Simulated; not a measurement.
## Predicting a coupling of MnO (Manganosite) from a short series in U

How does one exchange coupling of MnO (Manganosite) follow the Hubbard U? One row of the series is withheld as a test of the fit.

Calculated with an electronic-structure code; PBEsol with U = 4 eV on Mn d; plane-wave spin-polarised DFT, collinear, default PAW files, exchange couplings from one run's states.

## (1) Set-up

Symmetry: Fm-3m, No. 225, cubic system. Conventional cell: a = 4.446 Å, b = 4.446 Å, c = 4.446 Å, α = 90.00°, β = 90.00°, γ = 90.00°. Nearest to Mn lie 6 O at 2.22 Å. O has 6 Mn at 2.22 Å nearest. Farther neighbours and most contacts between anions are not listed.

## (2) The reference run

The input, input.yaml:

```yaml
crystal:
  lattice:
    - [0.0, 2.223, 2.223]
    - [2.223, 0.0, 2.223]
    - [4.446, 4.446, 0.0]
  atoms:
    - { symbol: Mn, position: [0.0, 0.0, 0.0], spin: 4.2 }
    - { symbol: Mn, position: [0.0, 0.0, 0.5], spin: -4.2 }
    - { symbol: O, position: [0.5, 0.5, 0.25] }
    - { symbol: O, position: [0.5, 0.5, 0.75] }
magnetization:
  spin_polarized: true
kpoints:
  mp_grid: { grid: [10, 10, 5] }
  band_path:
    path:
      - [0.0, 0.0, 0.0]
      - [0.0, 0.0, -0.5]
      - [0.3125, 0.625, 0.125]
      - [0.3125, 0.6875, 0.5]
      - [0.5, 0.5, 0.5]
      - [0.0, 0.0, 0.0]
      - [0.34375, 0.6875, 0.6875]
    npoints: 11
hamiltonian:
  xc: pbesol
  hubbard:
    sites: [{ species: Mn, l: d, u_eff: 4.0, starting_ns: occupation_matrices }]
    projectors: ortho-atomic
scf:
  occupations: { method: fermi_dirac, width: 0.05 }
  lower_state_search: "off"
output:
  write_bands: true
  eigenstates:
    nscf_kmesh: { grid: [10, 10, 5] }
    top_band: c31
    exchange_couplings: { magnetic: [{ species: Mn }] }
checkpoint:
  read: ground.run
```

Command:

```console
dft run input.yaml --threads 4 --pin off --max-ram 8192MiB --backend cpu --events-out ev --progress --plain --runs-dir out
```

Numbers of over 12 decimals in the logs are rounded to 6 here.

The log of the run:

```text
[...]
k-point 1 ↑: bands = [... 17 lower, 9.7303, 9.7303, 11.3543, 11.3543, 14.0270, 16.1418, 16.4271, 16.4271, ... 6 higher]
  k-point 2 ↑: bands = [... 17 lower, 9.4001, 9.4001, 11.6676, 11.6676, 15.2301, 15.8708, 16.3938, 16.3938, ... 6 higher]
  k-point 57 ↓: bands = [... 17 lower, 9.4343, 9.7921, 10.8623, 11.3101, 16.4720, 16.6091, 16.8683, 17.1979, ... 6 higher]
Occupation matrices written to <dir>
[key lines of the parts left out:]
SCF converged after 12 iterations
Magnetization: -0.0000 μB (21.0000 up, 21.0000 down)
Free energy (F): -8857.335969 eV
Fermi energy:    12.564054 eV
```

The job ended after 2 min (4 threads of Arm Neoverse V1, shared host; peak memory 1.1 GiB).

The state is antiferromagnetic, the couplings are taken by the formula for constrained moments, and E = −Σ J_ij e_i·e_j over ordered pairs of unit vectors. The series follows the Mn–Mn pairs at 3.14 Å that are the strongest in this run (other pairs at that distance have -3.04 to -3.04 meV and are not followed). The other runs read the same saved state with another U_eff and converge it again.

## (3) The series

| U (eV) | J (meV) | mean-field temperature (K) | largest moment (μB) | cheapest rotation on the mesh | gap |
| --- | --- | --- | --- | --- | --- |
| 0 | -6.63 | 294 | 4.04 | negative | open |
| 2.4 | ? | ? | ? | ? | ? |
| 4 | -3.385 | 115 | 4.23 | not negative | open |
| 5.6 | -2.801 | 73.0 | 4.27 | not negative | open |

The cheapest rotation is the lowest energy of a small turn of the moments; a negative one marks a state that is not the lowest by its couplings. Wanted: J at U = 2.4 eV.

## (4) The fit

As a first guess: antiferromagnetic exchange by virtual hops, direct or through an anion, goes as t²/(U + Δ) in its simplest form, with a hopping t and an offset Δ that U does not change. Then 1/|J| is a straight line in U: 1/|J| = a + b U.

| x = U | y = 1/\|J\| | x − x̄ | y − ȳ | fit |
| --- | --- | --- | --- | --- |
| 0 | 0.1508 | -3.20 | -0.117 | 0.1503 |
| 4 | 0.2954 | 0.800 | 0.0277 | 0.2971 |
| 5.6 | 0.3570 | 2.4 | 0.0893 | 0.3558 |

With x̄ = 3.200 and ȳ = 0.2678, least squares gives b = Σ(x − x̄)(y − ȳ)/Σ(x − x̄)² = 0.03669 and a = ȳ − b x̄ = 0.1503. At x = 2.4 the line gives y = 0.2384, so J = -4.19 meV.

## (5) Results

```json
{
 "J predicted by the fit": "-4.19 meV",
 "J of the withheld run": "-4.26 meV",
 "mean-field temperature of the withheld run": "171 K",
 "largest moment of the withheld run": "4.17 μB",
 "its cheapest rotation and gap": "not negative, open"
}
```

What this shows: The fit predicts -4.19 meV, and the withheld run gave -4.26 meV: a miss of 1.7 %. The line holds the rows used within 1 % of J. No offset Δ is read from this fit. In 1 of the 4 runs the program gave no Tyablikov temperature (state not lowest). At 0 another pair is stronger than the one followed. Where the cheapest rotation is negative the state is not the lowest by its own couplings, or nearly so, and the mean-field temperature can be that of another order; the fit is made on J alone.

Caveats: Leaving out the upper third of the empty bands moves the rigid couplings by up to 8.1 % in these runs, a measure of how firm the rows are. Temperatures are mean-field values for classical spins, which lie above the model's own transition. Against total energies, these couplings put the other orders at 16 meV («antiferro q=(0,1/2,1/2) +−», self-consistent 21) and 69 meV («ferro +», self-consistent 70) a magnetic atom above «antiferro q=(0,0,1/2) +−» (free energies at a smearing of 0.05 eV; pairs out to 9.4 Å, the last 1 Å of which moves the sums by up to 0.091 meV; q in fractions of the reciprocal vectors of the smallest cell). The cell is a database entry; whether it is the phase that this substance takes at low temperature was not checked, so the results belong to this structure alone. The program's own search for lower states was off in the run that this rests on.

[Logs and program files are shortened in this print: banners, set-up blocks, solver, clock and traceback lines can be left out without a mark of their own.]

[Logs are printed without paths, hosts, clocks, repeated set-up lines and the standing remarks that a program may print on its own settings, such as how far it seeks lower states.]

[Hosts, paths, dates, database ids (printed as entryN), source tags and the programs' standing remarks are cut or masked in the printed files.]

[Where a cell is said to come from a database of computed structures, the database is the Materials Project.]
